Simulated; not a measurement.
**The substitutional impurity Sb_Ca in CaO (Fm-3m) at charge +1**

Aim: the structure, spin and electronic states of Sb_Ca in CaO (Fm-3m) with charge +1. The model is a cell of 54 host atoms with 1 Ca taken out and 1 Sb put in.

Method: plane-wave PAW DFT, r2SCAN; relaxation and single points of a defect supercell at fixed charge in a uniform background.

## Step 1: The structure

The cell holds 54 atoms: 26 Ca, 27 O and 1 Sb. Its edges and angles: a = 10.173 Å, b = 10.173 Å, c = 10.173 Å, α = 60.0°, β = 60.0°, γ = 60.0°. It derives from CaO (space group Fm-3m). Nearest the centre at fractional (0.667, 0.667, 0.333): Sb51 at 0.00 Å, O28 at 2.40 Å, O44 at 2.40 Å, O32 at 2.40 Å, O34 at 2.40 Å, O46 at 2.40 Å, O50 at 2.40 Å, Ca21 at 3.39 Å. The cell carries charge +1.

Screening for the image-charge correction: ε∞ = 3.85, ε0 = 16.67, computed on the host (DFPT, PBEsol, on the r2SCAN cell), and a cell off the functional's own equilibrium shifts the ionic part.

The cell's shortest repeat is 10.2 Å.

## Step 2: Relaxation, r2SCAN

Random displacements of about 0.05 Å break the site symmetry at the start, so that the relaxation can reach a distorted minimum if there is one. Forces are taken at one point at (¼, ¼, ¼). The cell holds 1 electron fewer than the neutral one, with a uniform background that keeps it neutral on the whole.

Contents of qp1.relax/input.yaml:

```yaml
crystal:
  lattice:
    - [0.0, 7.19307716, 7.19307716]
    - [7.19307716, 0.0, 7.19307716]
    - [7.19307716, 7.19307716, 0.0]
  atoms:
    - { symbol: Ca, position: [0.0, 0.0, 0.0] }
    - { symbol: O, position: [0.16666667, 0.16666667, 0.16666667] }
    - { symbol: Ca, position: [0.0, 0.0, 0.33333333] }
    - { symbol: O, position: [0.16666667, 0.16666667, 0.5] }
    - { symbol: Ca, position: [0.0, 0.0, 0.66666667] }
    - { symbol: O, position: [0.16666667, 0.16666667, 0.83333333] }
    - { symbol: Ca, position: [0.0, 0.33333333, 0.0] }
    - { symbol: O, position: [0.16666667, 0.5, 0.16666667] }
    - { symbol: Ca, position: [0.0, 0.33333333, 0.33333333] }
    - { symbol: O, position: [0.16666667, 0.5, 0.5] }
    - { symbol: Ca, position: [0.0, 0.33333333, 0.66666667] }
    - { symbol: O, position: [0.16666667, 0.5, 0.83333333] }
    - { symbol: Ca, position: [0.0, 0.66666667, 0.0] }
    - { symbol: O, position: [0.16666667, 0.83333333, 0.16666667] }
    - { symbol: Ca, position: [0.0, 0.66666667, 0.33333333] }
    - { symbol: O, position: [0.16666667, 0.83333333, 0.5] }
    - { symbol: Ca, position: [0.0, 0.66666667, 0.66666667] }
    - { symbol: O, position: [0.16666667, 0.83333333, 0.83333333] }
    - { symbol: Ca, position: [0.33333333, 0.0, 0.0] }
    - { symbol: O, position: [0.5, 0.16666667, 0.16666667] }
    - { symbol: Ca, position: [0.33333333, 0.0, 0.33333333] }
    - { symbol: O, position: [0.5, 0.16666667, 0.5] }
    - { symbol: Ca, position: [0.33333333, 0.0, 0.66666667] }
    - { symbol: O, position: [0.5, 0.16666667, 0.83333333] }
    - { symbol: Ca, position: [0.33333333, 0.33333333, 0.0] }
    - { symbol: O, position: [0.5, 0.5, 0.16666667] }
    - { symbol: Ca, position: [0.33333333, 0.33333333, 0.33333333] }
    - { symbol: O, position: [0.5, 0.5, 0.5] }
    - { symbol: Ca, position: [0.33333333, 0.33333333, 0.66666667] }
    - { symbol: O, position: [0.5, 0.5, 0.83333333] }
    - { symbol: Ca, position: [0.33333333, 0.66666667, 0.0] }
    - { symbol: O, position: [0.5, 0.83333333, 0.16666667] }
    - { symbol: Ca, position: [0.33333333, 0.66666667, 0.33333333] }
    - { symbol: O, position: [0.5, 0.83333333, 0.5] }
    - { symbol: Ca, position: [0.33333333, 0.66666667, 0.66666667] }
    - { symbol: O, position: [0.5, 0.83333333, 0.83333333] }
    - { symbol: Ca, position: [0.66666667, 0.0, 0.0] }
    - { symbol: O, position: [0.83333333, 0.16666667, 0.16666667] }
    - { symbol: Ca, position: [0.66666667, 0.0, 0.33333333] }
    - { symbol: O, position: [0.83333333, 0.16666667, 0.5] }
    - { symbol: Ca, position: [0.66666667, 0.0, 0.66666667] }
    - { symbol: O, position: [0.83333333, 0.16666667, 0.83333333] }
    - { symbol: Ca, position: [0.66666667, 0.33333333, 0.0] }
    - { symbol: O, position: [0.83333333, 0.5, 0.16666667] }
    - { symbol: Ca, position: [0.66666667, 0.33333333, 0.33333333] }
    - { symbol: O, position: [0.83333333, 0.5, 0.5] }
    - { symbol: Ca, position: [0.66666667, 0.33333333, 0.66666667] }
    - { symbol: O, position: [0.83333333, 0.5, 0.83333333] }
    - { symbol: Ca, position: [0.66666667, 0.66666667, 0.0] }
    - { symbol: O, position: [0.83333333, 0.83333333, 0.16666667] }
    - { symbol: Sb, position: [0.66666667, 0.66666667, 0.33333333] }
    - { symbol: O, position: [0.83333333, 0.83333333, 0.5] }
    - { symbol: Ca, position: [0.66666667, 0.66666667, 0.66666667] }
    - { symbol: O, position: [0.83333333, 0.83333333, 0.83333333] }
  host:
    repeats: [3, 3, 3]
    atoms:
      - { symbol: Ca, position: [0.0, 0.0, 0.0] }
      - { symbol: O, position: [0.5, 0.5, 0.5] }
total_charge: 1
basis:
  ecutwfc: 500
  xc_grid: 2
hamiltonian:
  xc: r2scan
  pseudopotentials: { kind: paw, paw: { folder: soft_1 } }
kpoints:
  mp_grid: { grid: [1, 1, 1], shift: [0.25, 0.25, 0.25] }
scf:
  occupations: { method: fixed }
  max_iter: 80
output:
  forces: true
  charged_corrections:
    epsilon: 3.85
    static_epsilon: 16.67
    defect_position: [0.666667, 0.666667, 0.333333]
relax:
  f_tol: 0.02
  max_steps: 80
  random_displacement: { amplitude: 0.05, seed: 1113 }
checkpoint:
  write: "../qp1.relax.run"
  compress: false
  write_wavefunctions: true
  write_every: 100000
```

Command:

```console
> dft run input.yaml --threads 4 --pin off --max-ram 15073MiB --backend cpu --events-out ev --progress --plain --runs-dir out
```

Numbers of over 12 decimals in the logs are rounded to 6 here.

Output:

```text
[... repeated set-up lines and file paths are left out, and long positions are rounded to six places ...]
Engine: dft, aarch64-unknown-linux-gnu
Pseudopotentials: kind: paw
Pseudopotential: Ca, paw, valence charge 10, recommended cutoff 500 eV (meta_gga), soft_1/Ca.paw
Pseudopotential: O, paw, valence charge 6, recommended cutoff 500 eV (meta_gga), soft_1/O.paw
Pseudopotential: Sb, paw, valence charge 15, recommended cutoff 500 eV (meta_gga), soft_1/Sb.paw
Functional definition: r2SCAN
  parameter k0 = 0.174
  parameter k1 = 0.065
  parameter a1 = 4.9479
  exchange = r2scan_x(k0 = k0, k1 = k1, a1 = a1)
  correlation = r2scan_c
Crystal: 54 atoms, lattice volume = 744.345 Å³
Basis set: ecut = 500 eV, 18883 PW (Γ), exchange–correlation on 150×150×150 points (8 copies of the dense FFT grid, shifted against one another)
Bands: 272, of which v1, the nominal top of the filled ones, is band 218 counted from 1 (217 counted from 0)
Symmetry: 1 space group operations
k-points: 1
Non-local potential: Ca, projectors of the file, l = 0: 3, l = 1: 2, l = 2: 2
Non-local potential: O, projectors of the file, l = 0: 2, l = 1: 2, l = 2: 1
Non-local potential: Sb, projectors of the file, l = 0: 2, l = 1: 2, l = 2: 2, l = 3: 1
PAW form: soft (Blöchl's): semilocal exchange-correlation on the pseudo side does not see the compensation charge
PAW frozen core: Ca, regenerated for the run's functional (the file was generated under x = pbe(κ = 0.804, μ = 0.219515), c = pbe(β = 0.066725))
PAW frozen core: O, regenerated for the run's functional (the file was generated under x = pbe(κ = 0.804, μ = 0.219515), c = pbe(β = 0.066725))
PAW frozen core: Sb, regenerated for the run's functional (the file was generated under x = pbe(κ = 0.804, μ = 0.219515), c = pbe(β = 0.066725))
PAW one-centre angular grid: Ca, 302 points (default); XC on 160 Gauss nodes
PAW one-centre angular grid: O, 302 points (default); XC on 160 Gauss nodes
PAW one-centre angular grid: Sb, 590 points (default); XC on 160 Gauss nodes
Initial density: superposition of atomic densities (chi_scale 0.1, normalization cell, long waves kept (reshape's long-wave potential 0.19 eV rms))
Initial wavefunctions: pseudopotential atomic-orbital guess
Functional: x = r2scan, c = r2scan; τ floored in thin density (d = 2e-4 eV/Å³)
SCF iter   1: F=—  HF=-69331.519974 eV  |F-HF|=—  |Δ(HF+E_count)|=         —  Δρ=8.57e-2  dr2=6.59e1  dr2_τ=1.30e0  ethr=3.10e-3  ⟨swp⟩=5.0  Hψ=833  notcnv=0  defer=54
preconditioner: auto → Resta (q_TF=auto, 2.496 Å⁻¹)  ε∞=3.1  [insulator: Δε(μ)=0.693 eV  Ē_g=18.506 eV  n_scr=180 (ndim 8)  ℏωp=26.7 eV  f_vac=0.000  ε∞_Penn≈3.1]
SCF iter   2: F=—  HF=-69321.881179 eV  |F-HF|=—  |Δ(HF+E_count)|=    9.64e0  Δρ=3.70e-2  dr2=1.33e1  dr2_τ=1.49e0  ethr=3.10e-3  ⟨swp⟩=5.0  Hψ=544  notcnv=0  defer=53
SCF iter   3: F=—  HF=-69320.906853 eV  |F-HF|=—  |Δ(HF+E_count)|=   9.74e-1  Δρ=1.81e-2  dr2=2.48e0  dr2_τ=2.61e-1  ethr=3.05e-3  ⟨swp⟩=4.0  Hψ=420  notcnv=0  defer=51
SCF iter   4: F=—  HF=-69321.480952 eV  |F-HF|=—  |Δ(HF+E_count)|=   5.74e-1  Δρ=5.93e-3  dr2=1.94e-1  dr2_τ=1.71e-2  ethr=5.70e-4  ⟨swp⟩=7.0  Hψ=528  notcnv=0  defer=51
SCF iter   5: F=—  HF=-69321.561144 eV  |F-HF|=—  |Δ(HF+E_count)|=   8.02e-2  Δρ=2.49e-3  dr2=4.26e-2  dr2_τ=4.82e-3  ethr=4.45e-5  ⟨swp⟩=5.0  Hψ=341  notcnv=0  defer=52
SCF iter   6: F=—  HF=-69321.555253 eV  |F-HF|=—  |Δ(HF+E_count)|=   5.89e-3  Δρ=8.32e-4  dr2=4.69e-3  dr2_τ=5.18e-4  ethr=9.77e-6  ⟨swp⟩=4.0  Hψ=336  notcnv=0  defer=52
SCF iter   7: F=—  HF=-69321.556879 eV  |F-HF|=—  |Δ(HF+E_count)|=   1.63e-3  Δρ=2.45e-4  dr2=3.35e-4  dr2_τ=3.85e-5  ethr=1.08e-6  ⟨swp⟩=3.0  Hψ=382  notcnv=0  defer=52
SCF iter   8: F=—  HF=-69321.557030 eV  |F-HF|=—  |Δ(HF+E_count)|=   1.52e-4  Δρ=1.69e-4  dr2=1.62e-4  dr2_τ=2.12e-5  ethr=7.68e-8  ⟨swp⟩=3.0  Hψ=415  notcnv=0  defer=52
SCF iter   9: F=-69321.557006 eV  HF=-69321.557007 eV  |F-HF|=8.86e-7  |Δ(HF+E_count)|=   2.39e-5  Δρ=2.98e-5  dr2=4.12e-6  dr2_τ=5.04e-7  ethr=2.29e-9  ⟨swp⟩=3.0  Hψ=1015  notcnv=0
SCF 1 converged in 9 iterations: F = -69321.557006 eV  dr2 = 4.12e-6
  greatest PAW one-centre occupation: 0.996 electrons in one spin orbital (limit 2), on the Sb atom at site 50 (counted from 0), in its partial waves of l = 2
relax step   1: F+E_penalty+E_count = -69321.55700574 eV  Δ(F+E_penalty+E_count) = +0.000e0 eV  max|allowed force component| = 9.835e-1 eV/Å  Δτ_max = 0.0000 Å  (9 SCF iters, dr2 threshold 1.00e-5 eV, accepted)
[... the SCF cycles and remarks between the steps are left out from here to the last step ...]
relax step   2: F+E_penalty+E_count = -69321.21038771 eV  Δ(F+E_penalty+E_count) = +3.466e-1 eV  max|allowed force component| = 1.401e0 eV/Å  Δτ_max = 0.1864 Å  (7 SCF iters, dr2 threshold 6.04e-5 eV, rejected (line search))
relax step   3: F+E_penalty+E_count = -69322.40772610 eV  Δ(F+E_penalty+E_count) = -8.507e-1 eV  max|allowed force component| = 7.706e-2 eV/Å  Δτ_max = 0.0932 Å  (10 SCF iters, accepted)
relax step   4: F+E_penalty+E_count = -69322.40969985 eV  Δ(F+E_penalty+E_count) = -1.974e-3 eV  max|allowed force component| = 5.972e-2 eV/Å  Δτ_max = 0.0109 Å  (7 SCF iters, accepted)
relax step   5: F+E_penalty+E_count = -69322.41162389 eV  Δ(F+E_penalty+E_count) = -1.924e-3 eV  max|allowed force component| = 1.091e-1 eV/Å  Δτ_max = 0.0203 Å  (7 SCF iters, accepted)
relax step   6: F+E_penalty+E_count = -69322.41443307 eV  Δ(F+E_penalty+E_count) = -2.809e-3 eV  max|allowed force component| = 7.715e-2 eV/Å  Δτ_max = 0.0162 Å  (5 SCF iters, dr2 threshold 7.15e-6 eV, accepted)
relax step   7: F+E_penalty+E_count = -69322.41994407 eV  Δ(F+E_penalty+E_count) = -5.511e-3 eV  max|allowed force component| = 1.476e-1 eV/Å  Δτ_max = 0.0468 Å  (7 SCF iters, dr2 threshold 2.98e-6 eV, accepted)
relax step   8: F+E_penalty+E_count = -69322.42474460 eV  Δ(F+E_penalty+E_count) = -4.801e-3 eV  max|allowed force component| = 1.319e-1 eV/Å  Δτ_max = 0.0129 Å  (5 SCF iters, dr2 threshold 1.09e-5 eV, accepted)
relax step   9: F+E_penalty+E_count = -69322.43738651 eV  Δ(F+E_penalty+E_count) = -1.264e-2 eV  max|allowed force component| = 2.577e-2 eV/Å  Δτ_max = 0.0852 Å  (7 SCF iters, dr2 threshold 1.39e-5 eV, accepted)
SCF iter   1: F=—  HF=-69322.435517 eV  |F-HF|=—  |Δ(HF+E_count)|=         —  Δρ=5.09e-4  dr2=2.82e-3  dr2_τ=1.04e-2  ethr=8.13e-6  ⟨swp⟩=5.0  Hψ=488  notcnv=0  defer=51
SCF iter   2: F=—  HF=-69322.436398 eV  |F-HF|=—  |Δ(HF+E_count)|=   8.80e-4  Δρ=2.91e-4  dr2=4.48e-4  dr2_τ=8.09e-5  ethr=6.47e-7  ⟨swp⟩=2.0  Hψ=486  notcnv=0  defer=51
SCF iter   3: F=—  HF=-69322.436338 eV  |F-HF|=—  |Δ(HF+E_count)|=   5.97e-5  Δρ=1.07e-4  dr2=1.16e-4  dr2_τ=9.92e-6  ethr=1.03e-7  ⟨swp⟩=2.0  Hψ=417  notcnv=0  defer=51
SCF iter   4: F=—  HF=-69322.436332 eV  |F-HF|=—  |Δ(HF+E_count)|=   5.78e-6  Δρ=3.48e-5  dr2=7.63e-6  dr2_τ=6.00e-7  ethr=2.67e-8  ⟨swp⟩=2.0  Hψ=419  notcnv=0  defer=45
SCF iter   5: F=—  HF=-69322.437747 eV  |F-HF|=—  |Δ(HF+E_count)|=   1.41e-3  Δρ=1.18e-5  dr2=9.16e-7  dr2_τ=1.16e-7  ethr=1.75e-9  ⟨swp⟩=2.0  Hψ=419  notcnv=0  defer=45
SCF iter   6: F=—  HF=-69322.437747 eV  |F-HF|=—  |Δ(HF+E_count)|=   3.47e-8  Δρ=5.42e-6  dr2=1.59e-7  dr2_τ=2.09e-8  ethr=2.10e-10  ⟨swp⟩=2.0  Hψ=336  notcnv=0  defer=45
SCF iter   7: F=-69322.437747 eV  HF=-69322.437747 eV  |F-HF|=3.49e-10  |Δ(HF+E_count)|=   9.66e-9  Δρ=1.96e-6  dr2=2.04e-8  dr2_τ=2.49e-9  ethr=2.29e-11  ⟨swp⟩=4.0  Hψ=795  notcnv=0
SCF 10 converged in 7 iterations: F = -69322.437747 eV  dr2 = 2.04e-8
relax step  10: F+E_penalty+E_count = -69322.43774697 eV  Δ(F+E_penalty+E_count) = -3.605e-4 eV  max|allowed force component| = 4.709e-3 eV/Å  Δτ_max = 0.0088 Å  (7 SCF iters, accepted)
NSCF: frozen V_eff on 1 k-points
the band table was solved once a step of the walk had ended and its energy, with any forces and stress, was formed, with the checks that follow a solve (1221 applications of the Hamiltonian). They found nothing against the state; [...]
iter 1 solved again at ethr=4.69e-12 eV; its pass at ethr=3.10e-3 eV (dr2=2.05e-8 eV) is discarded
SCF iter   1: F=—  HF=-69322.437747 eV  |F-HF|=—  |Δ(HF+E_count)|=         —  Δρ=1.96e-6  dr2=2.04e-8  dr2_τ=2.49e-9  ethr=4.69e-12  ⟨swp⟩=1.0  Hψ=755  notcnv=0
SCF iter   2: F=-69322.437747 eV  HF=-69322.437747 eV  |F-HF|=2.46e-9  |Δ(HF+E_count)|=   4.21e-9  Δρ=1.04e-6  dr2=4.97e-9  dr2_τ=7.09e-10  ethr=4.68e-12  ⟨swp⟩=3.0  Hψ=676  notcnv=0
SCF 11 converged in 2 iterations: F = -69322.437747 eV  dr2 = 4.97e-9
NSCF: frozen V_eff on 1 k-points
the band table was solved once a step of the walk had ended and its energy, with any forces and stress, was formed, with the checks that follow a solve (899 applications of the Hamiltonian). They found nothing against the state; [...]
SCF converged after 2 iterations
Free energy (F): -69322.437747 eV
Harris-Foulkes:  -69322.437747 eV  (|F-HF|=2.46e-9)
Internal energy: -69322.437747 eV  (E = F + TS)
E sigma→0 (E₀):  -69322.437747 eV
Fermi energy:    8.768723 eV
--- Per-component energies (eV) ---
  E_band       = -3054.026422
  E_kinetic    = 11415.218052
  E_local      = -24796.239339  (includes V_loc(G=0)·N_el)
  E_nonlocal   = 4110.750020
  E_hartree    = 8364.480385
  E_xc         = -5361.054593
  E_vxc        = -7601.295755  (∫ρ·V_xc dr)
  E_paw        = -31654.384133  (= ΣΔE_a)
  E_vpaw       = -3378.556725  (= ΣTr[D̂ρ^β])
  E_aug_tail   = 0.007271  (compensation charges beyond the density's cutoff)
  E_vtau       = 467.129681  (kinetic-family band-sum trace: ∫τ·v_τ [+ j·A + Jᵃ·Aᵃ] dr)
  E_ewald      = -31395.121753
  E_core_change = -6.093657  (= ΣΔE_core)
  E_smearing   = -0.000000  (= −TS)
  E_closure    = -0.000000  (closes the sum)
  E_deformation_potential = 19.345517  (in the stress; not in F)
  Σ components = -69322.437747   (vs F -69322.437747, Δ=0.00e0)
--- Forces (eV/Å), atoms counted from 1 ---
  atom   1  Ca     0.00076650     0.00084483    -0.00237045
  atom   2  O      0.00110550     0.00071259    -0.00016043
  [... 25 atoms left out ...]
  atom  28  O      0.00516446     0.00362916    -0.00096112
  [... 3 atoms left out ...]
  atom  32  O      0.00496400     0.00003589     0.00287726
  atom  33  Ca     0.00014418    -0.00039903    -0.00099847
  atom  34  O     -0.00268658    -0.00158788    -0.00236289
  atom  35  Ca     0.00048991     0.00006980    -0.00053163
  [... 8 atoms left out ...]
  atom  44  O      0.00064624     0.00465610     0.00387173
  atom  45  Ca     0.00027225     0.00008847    -0.00045074
  atom  46  O     -0.00148270    -0.00264986    -0.00242486
  [... 3 atoms left out ...]
  atom  50  O     -0.00169641    -0.00176941    -0.00356232
  atom  51  Sb     0.00025281    -0.00018434    -0.00049817
  [... 3 atoms left out ...]
  max |Σ_I F_I| component: 2.49e-2 eV/Å
--- Charged-cell corrections in eV (Makov–Payne, q = +1.000 e, ε = 16.670) ---
  F (periodic)     = -69322.437747  (uncorrected; the corrections below are reported, never added to it)
  E_corr1          = +0.137647  (monopole, q²α_M/2εL)
  F Makov-Payne    = -69322.300100  (F + E_corr1; no measured alignment; for a localised charge, not one spread in a band: unchecked)
  no potential alignment in this run, which stands beside a crystal: run the host's input off dft write-host-input, and read the two finished runs by dft place-levels (neither reads a slab, a wire or a sheet, whose cell leaves a vacuum)
--- Band table (eV) ---
  k-point 0: bands = ["-31.4961", "-31.4639", "-31.4634", "-31.3720", [... 264 left out ...] "16.0652", "16.0652", "16.0828", "16.1028"]
--- Relaxed structure (10 steps of the walk, 9 accepted, 0 SCFs on fresh bases) ---
  F+E_penalty+E_count = -69322.43774697 eV   max|allowed force component| = 4.709e-3 eV/Å
  atoms:
    - { symbol: Ca, position: [0.000580, 0.000883, -0.001360] }
    - { symbol: O, position: [0.166332, 0.166614, 0.166451] }
    [... 25 atoms left out ...]
    - { symbol: O, position: [0.493082, 0.493328, 0.509984] }
    [... 3 atoms left out ...]
    - { symbol: O, position: [0.493029, 0.842785, 0.160534] }
    - { symbol: Ca, position: [0.334615, 0.666923, 0.334153] }
    - { symbol: O, position: [0.513104, 0.823328, 0.490561] }
    - { symbol: Ca, position: [0.330803, 0.662907, 0.669984] }
    [... 8 atoms left out ...]
    - { symbol: O, position: [0.842477, 0.493321, 0.160574] }
    - { symbol: Ca, position: [0.666633, 0.334871, 0.334159] }
    - { symbol: O, position: [0.823042, 0.513400, 0.490537] }
    [... 3 atoms left out ...]
    - { symbol: O, position: [0.823074, 0.823339, 0.180605] }
    - { symbol: Sb, position: [0.671598, 0.671833, 0.339074] }
    [... 3 atoms left out ...]
```

Elapsed: 2.8 min, on 4 threads of Arm Neoverse V1, shared host; peak memory 1.9 GiB; 11 min of CPU time.

Relaxation path:

```
step  energy less that of the first step (eV)  largest force component (eV/Å)
   1                                   0.0000                          0.9835
   2                                   0.3466                          1.4006
   3                                  -0.8507                          0.0771
   4                                  -0.8527                          0.0597
   5                                  -0.8546                          0.1091
   6                                  -0.8574                          0.0771
   7                                  -0.8629                          0.1476
   8                                  -0.8677                          0.1319
   9                                  -0.8804                          0.0258
  10                                  -0.8807                          0.0047
```

Relaxation step 2 was tried and not accepted.

The atoms that moved most (Å, from the sites as typed, ahead of the random displacement, the mean shift of all atoms taken out):

| atom | dx | dy | dz | length |
| --- | --- | --- | --- | --- |
| O46 | 0.028 | -0.141 | 0.028 | 0.146 |
| O34 | -0.141 | 0.028 | 0.028 | 0.146 |
| O50 | 0.028 | 0.028 | -0.140 | 0.146 |
| Sb51 | 0.078 | 0.078 | 0.078 | 0.135 |
| O32 | 0.023 | -0.093 | 0.023 | 0.099 |
| O44 | -0.093 | 0.023 | 0.023 | 0.098 |
| O28 | 0.023 | 0.023 | -0.092 | 0.098 |
| Ca15 | 0.007 | 0.050 | 0.050 | 0.071 |

The largest force component ends at 0.0047 eV/Å, within the tolerance of 0.02 eV/Å. The energy fell by 0.88 eV, counted from the randomly displaced start.

Neighbours of Sb51 at the end:

```csv
atom,distance (Å)
O46,2.180
O50,2.181
O34,2.181
O44,2.569
O28,2.569
O32,2.570
Ca15,3.352
Ca53,3.352
Ca39,3.352
```

[end of part 1 of 2]

[Logs are printed without paths, hosts, clocks, repeated set-up lines and the standing remarks that a program may print on its own settings, such as how far it seeks lower states.]

[Hosts, paths, dates, database ids (printed as entryN), source tags and the programs' standing remarks are cut or masked in the printed files.]

[A defect's name tells the site on which it was built; relaxed atoms can leave that site.]

[For some hosts the program warned that the k-mesh of the response run may be too coarse for force constants and the static dielectric constant; such warnings are not shown here.]
